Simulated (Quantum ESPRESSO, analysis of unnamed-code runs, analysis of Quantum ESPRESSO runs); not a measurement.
# N-H pair in ZnO: local vibrational mode against experiment (Quantum ESPRESSO)

Subject: N-H pair in ZnO. Wanted: its local vibrational mode, in one set-up (PBE, GBRV 1.5 PBE, 72-site cell, PBE lattice, k: the zone centre alone, anharmonic cut along the mode). The model is a cell of 72 host atoms with N put on another atom's site and H put in between. The frequencies come from force constants among the defect atom and its neighbours, with the masses of the isotopes named.

**The experiment.** N-H stretch, 1H: 3150.6 cm⁻¹, by FTIR absorption (quoted in “Hydrogen-related defects in hydrothermally grown ZnO studied by Fourier Transform Infrared Spectroscopy”, 2010, Halvard Haug, quoting earlier work (2007)). N-D stretch, 2H: 2339.7 cm⁻¹, by FTIR absorption (quoted in “Hydrogen-related defects in hydrothermally grown ZnO studied by Fourier Transform Infrared Spectroscopy”, 2010, Halvard Haug, quoting earlier work (2007)). The calculation is set beside it at the end.

Main program and level: Quantum ESPRESSO 7.5; Quantum ESPRESSO plane-wave DFT, PBE, GBRV 1.5 PBE potentials; relaxation of all atoms of a defect supercell.

Most raw output is cut from this account.

## (1) The starting structure

The cell holds 73 atoms: 36 Zn, 35 O, 1 N and 1 H. Cell: a = 9.842 Å, b = 9.842 Å, c = 10.593 Å, α = 90.0°, β = 90.0°, γ = 120.0°. It derives from ZnO (space group P6_3mc). Nearest the centre at fractional (0.502, 0.584, 0.424): N36 at 0.52 Å, H73 at 0.52 Å, Zn38 at 1.87 Å, Zn33 at 1.90 Å, Zn46 at 1.90 Å, Zn14 at 2.53 Å, O68 at 2.86 Å, O60 at 2.88 Å.

The host's primitive cell comes from a first run (Quantum ESPRESSO plane-wave DFT, PBE, GBRV 1.5 PBE potentials; relaxation of cell and atoms of a defect-free cell): vectors of 3.281, 3.281 and 5.297 Å. That is 12.34 Å³ an atom, 3.7 % over the diffraction cell's volume. The supercell is built on it.

## (2) Relaxation, charge 0

Every later number rests on the structure around the defect, so the atoms are relaxed at the host's lattice first.

Contents of pw.in:

```
&CONTROL
  calculation = 'relax'
  prefix = 'pwscf'
  outdir = './tmp'
  pseudo_dir = './pseudo'
  tprnfor = .true.
  disk_io = 'low'
  nstep = 70
  forc_conv_thr = 0.00039
  etot_conv_thr = 0.0001
/
&SYSTEM
  ibrav = 0
  nat = 73
  ntyp = 4
  ecutwfc = 45
  ecutrho = 360
  nbnd = 472
  occupations = 'smearing'
  smearing = 'fd'
  degauss = 0.00073499
  nosym = .true.
/
&ELECTRONS
  conv_thr = 7d-08
  electron_maxstep = 100
  mixing_beta = 0.5
/
&IONS
  ion_dynamics = 'bfgs'
/
ATOMIC_SPECIES
Zn    65.3800 zn_pbe_v1.uspp.F.UPF
O     15.9990 o_pbe_v1.2.uspp.F.UPF
N     14.0070 n_pbe_v1.2.uspp.F.UPF
H      1.0080 h_pbe_v1.4.uspp.F.UPF
CELL_PARAMETERS angstrom
   9.8424224608    0.0000000000    0.0000000000
  -4.9212112304    8.5237879669    0.0000000000
   0.0000000000    0.0000000000   10.5930620368
ATOMIC_POSITIONS crystal
Zn     0.1097000590    0.2226989785    0.2510223284
Zn     0.2222075887    0.1096449749    0.0013027717
O      0.2240348512    0.1124422568    0.1906485177
O      0.1130053861    0.2242670051    0.4390679245
Zn     0.1120871957    0.2240874488    0.7488437767
Zn     0.2220295585    0.1089903086    0.4999394237
O      0.2216369235    0.1090723859    0.6886733774
O      0.1091346712    0.2218795064    0.9386944783
[... 61 atom lines left out ...]
Zn     0.8880630389    0.7790008322    0.4990871265
O      0.8869862849    0.7761655899    0.6904350730
O      0.7770734725    0.8870413541    0.9383706321
H      0.5604242133    0.6155319440    0.4083363164
K_POINTS gamma
```

On the command line:

```bash
OMP_NUM_THREADS=1 mpirun -n 4 pw.x -in pw.in > pw.out
```

Run time: 40 min. Hardware: 4 MPI ranks of Arm Neoverse V1, shared host; peak memory 2.4 GiB; 2.7 h of CPU time.

The steps of the relaxation (22 of 25):

| step | energy less that of the first step (eV) |
| --- | --- |
| 0 | 0.0000 |
| 1 | -0.1792 |
| 2 | -0.3136 |
| 3 | -0.4161 |
| 5 | -0.4727 |
| 6 | -0.4974 |
| 7 | -0.5107 |
| 8 | -0.5204 |
| 9 | -0.5270 |
| 10 | -0.5321 |
| 11 | -0.5351 |
| 13 | -0.5394 |
| 14 | -0.5405 |
| 15 | -0.5412 |
| 16 | -0.5418 |
| 17 | -0.5423 |
| 18 | -0.5427 |
| 19 | -0.5431 |
| 21 | -0.5437 |
| 22 | -0.5438 |
| 23 | -0.5439 |
| 24 | -0.5440 |

The atoms that moved most (Å):

| atom | dx | dy | dz | length |
| --- | --- | --- | --- | --- |
| N36 | 0.154 | 0.085 | -0.079 | 0.193 |
| H73 | 0.158 | 0.082 | -0.054 | 0.186 |
| Zn38 | 0.008 | -0.116 | 0.111 | 0.161 |
| Zn14 | 0.123 | 0.059 | -0.039 | 0.142 |
| Zn33 | -0.088 | -0.071 | -0.080 | 0.138 |
| Zn46 | -0.096 | 0.044 | 0.088 | 0.138 |
| O47 | -0.027 | 0.029 | 0.080 | 0.089 |
| O11 | -0.064 | -0.019 | -0.057 | 0.088 |

Neighbours of the ideal centre at the end:

| atom | distance (Å) |
| --- | --- |
| N36 | 0.330 |
| H73 | 0.708 |
| Zn38 | 2.000 |
| Zn46 | 2.004 |
| Zn33 | 2.007 |
| Zn14 | 2.390 |
| O68 | 2.868 |
| O60 | 2.871 |

Neighbours of the added atoms: H73: N36 1.04, Zn46 2.08, Zn38 2.10 Å.

## (3) Atom Zn33 moved by 0.015 A along x

Force constants come from the forces after small displacements; symmetry gives the rest. One such run is shown.

This step: Quantum ESPRESSO plane-wave DFT, PBE, GBRV 1.5 PBE potentials; single point of a defect supercell.

Contents of pw.in:

```
&CONTROL
  calculation = 'scf'
  prefix = 'pwscf'
  outdir = './tmp'
  pseudo_dir = './pseudo'
  tprnfor = .true.
  disk_io = 'low'
/
&SYSTEM
  ibrav = 0
  nat = 73
  ntyp = 4
  ecutwfc = 45
  ecutrho = 360
  nbnd = 472
  occupations = 'smearing'
  smearing = 'fd'
  degauss = 0.00073499
  nosym = .true.
/
&ELECTRONS
  conv_thr = 1d-10
  electron_maxstep = 100
  mixing_beta = 0.5
/
ATOMIC_SPECIES
Zn    65.3800 zn_pbe_v1.uspp.F.UPF
O     15.9990 o_pbe_v1.2.uspp.F.UPF
N     14.0070 n_pbe_v1.2.uspp.F.UPF
H      1.0080 h_pbe_v1.4.uspp.F.UPF
CELL_PARAMETERS angstrom
   9.8424224608    0.0000000000    0.0000000000
  -4.9212112304    8.5237879669    0.0000000000
   0.0000000000    0.0000000000   10.5930620368
ATOMIC_POSITIONS crystal
Zn     0.1088081668    0.2198757752    0.2500346852
Zn     0.2208332550    0.1102640202    0.0005839968
[... 11 atom lines left out ...]
Zn     0.2365614408    0.4518036470    0.4957005516
[... 18 atom lines left out ...]
Zn     0.4344667805    0.5495123003    0.2427135690
[... 1 atom line left out ...]
O      0.5529488273    0.4424361209    0.1870235150
N      0.4657216847    0.5661072598    0.4339107401
[... 1 atom line left out ...]
Zn     0.5492998788    0.4310856883    0.5086107407
O      0.5564513381    0.4415434554    0.6957845081
[... 3 atom lines left out ...]
O      0.5528933087    0.7767036029    0.1870555116
[... 2 atom lines left out ...]
Zn     0.5489910147    0.7850139484    0.5091277713
[... 13 atom lines left out ...]
O      0.7756166593    0.5518028945    0.4414357855
[... 7 atom lines left out ...]
O      0.7752741814    0.8901617063    0.4415119459
[... 1 atom line left out ...]
Zn     0.8842265278    0.7754016735    0.5007829148
[... 2 atom lines left out ...]
H      0.5813245764    0.6251404290    0.4032247442
K_POINTS gamma
```

On the command line:

```bash
OMP_NUM_THREADS=1 pw.x -in pw.in > pw.out
```

The job ended after 11 min (1 thread; peak memory 2.1 GiB).

## (4) Local vibrational modes

Analysis of the runs above: force constants by central differences of Quantum ESPRESSO plane-wave DFT, PBE, GBRV 1.5 PBE potentials forces among the atoms nearest to a defect, the others at rest.

The modes with the largest weight on the probed atoms (the light atom of a pair), for the masses of each isotope. Modes of the displaced atoms (local only where they lie over the host's phonons):

| isotopes | mode (cm⁻¹) | share of the defect atoms |
| --- | --- | --- |
| H | 3304 | 0.933 |
| H | 734 | 0.916 |
| H | 652.2 | 0.701 |
| D | 2415 | 0.872 |
| D | 547.5 | 0.736 |
| D | 532.6 | 0.459 |

## (5) Point 1 along the mode

A light atom samples the curved part of its well, so the energy is mapped along the mode and the one-dimensional Schrödinger equation solved on it.

This step: Quantum ESPRESSO plane-wave DFT, PBE, GBRV 1.5 PBE potentials; single point of a defect supercell.

Edit pw.in of step 3 so:

```diff
@@ -21,3 +21,3 @@
 &ELECTRONS
-  conv_thr = 1d-10
+  conv_thr = 7d-08
   electron_maxstep = 100
@@ -40,8 +40,8 @@
 [... 18 atom lines left out ...]
-Zn     0.4344667805    0.5495123003    0.2427135690
+Zn     0.4329479459    0.5495148906    0.2427216814
 [... 1 atom line left out ...]
 O      0.5529488273    0.4424361209    0.1870235150
-N      0.4657216847    0.5661072598    0.4339107401
+N      0.4680529851    0.5672729099    0.4332948371
 [... 1 atom line left out ...]
-Zn     0.5492998788    0.4310856883    0.5086107407
+Zn     0.5492970905    0.4310930435    0.5086067845
 O      0.5564513381    0.4415434554    0.6957845081
@@ -50,3 +50,3 @@
 [... 2 atom lines left out ...]
-Zn     0.5489910147    0.7850139484    0.5091277713
+Zn     0.5489882264    0.7850038049    0.5091238150
 [... 13 atom lines left out ...]
@@ -58,3 +58,3 @@
 [... 2 atom lines left out ...]
-H      0.5813245764    0.6251404290    0.4032247442
+H      0.5488663703    0.6089113260    0.4119215679
 K_POINTS gamma
```

Wall time 8.3 min (1 thread); peak memory 2.1 GiB.

## (6) Anharmonic fundamental

Analysis of the runs above: one-dimensional Schroedinger equation on a polynomial through Quantum ESPRESSO plane-wave DFT, PBE, GBRV 1.5 PBE potentials energies along the local mode.

Table of energy by normal coordinate:

| normal coordinate (amu½ Å) | energy (eV) |
| --- | --- |
| -0.303 | 4.17 |
| -0.222 | 1.78 |
| -0.152 | 0.684 |
| -0.076 | 0.141 |
| 0.000 | 0 |
| 0.076 | 0.0962 |
| 0.152 | 0.326 |
| 0.222 | 0.604 |
| 0.303 | 0.954 |
| 0.384 | 1.31 |

## (7) Results

```yaml
distance_from_the_defect_atom_to_its_nearest_neighbour: 1.038 Å
n_h_stretch_1h: 3142 cm⁻¹
n_d_stretch_2h: 2324 cm⁻¹
```

In words: N-H stretch, 1H: computed 3142 cm⁻¹, measured 3150.6 cm⁻¹; 9 cm⁻¹ (0 %) below the measurement. N-D stretch, 2H: computed 2324 cm⁻¹, measured 2339.7 cm⁻¹; 15 cm⁻¹ (1 %) below the measurement. The anharmonic cut moves the N-H stretch, 1H from 3304 to 3142 cm⁻¹; a straight cut leaves out the coupling to the other modes. Only the named neighbours move, so modes near the host's band are approximate. Limits: the zone centre alone is a coarse sampling for this cell.

[Logs are printed without paths, hosts, clocks, repeated set-up lines and the standing remarks that a program may print on its own settings, such as how far it seeks lower states.]

[Hosts, paths, dates, database ids (printed as entryN), source tags and the programs' standing remarks are cut or masked in the printed files.]

[For some hosts the program warned that the k-mesh of the response run may be too coarse for force constants and the static dielectric constant; such warnings are not shown here.]
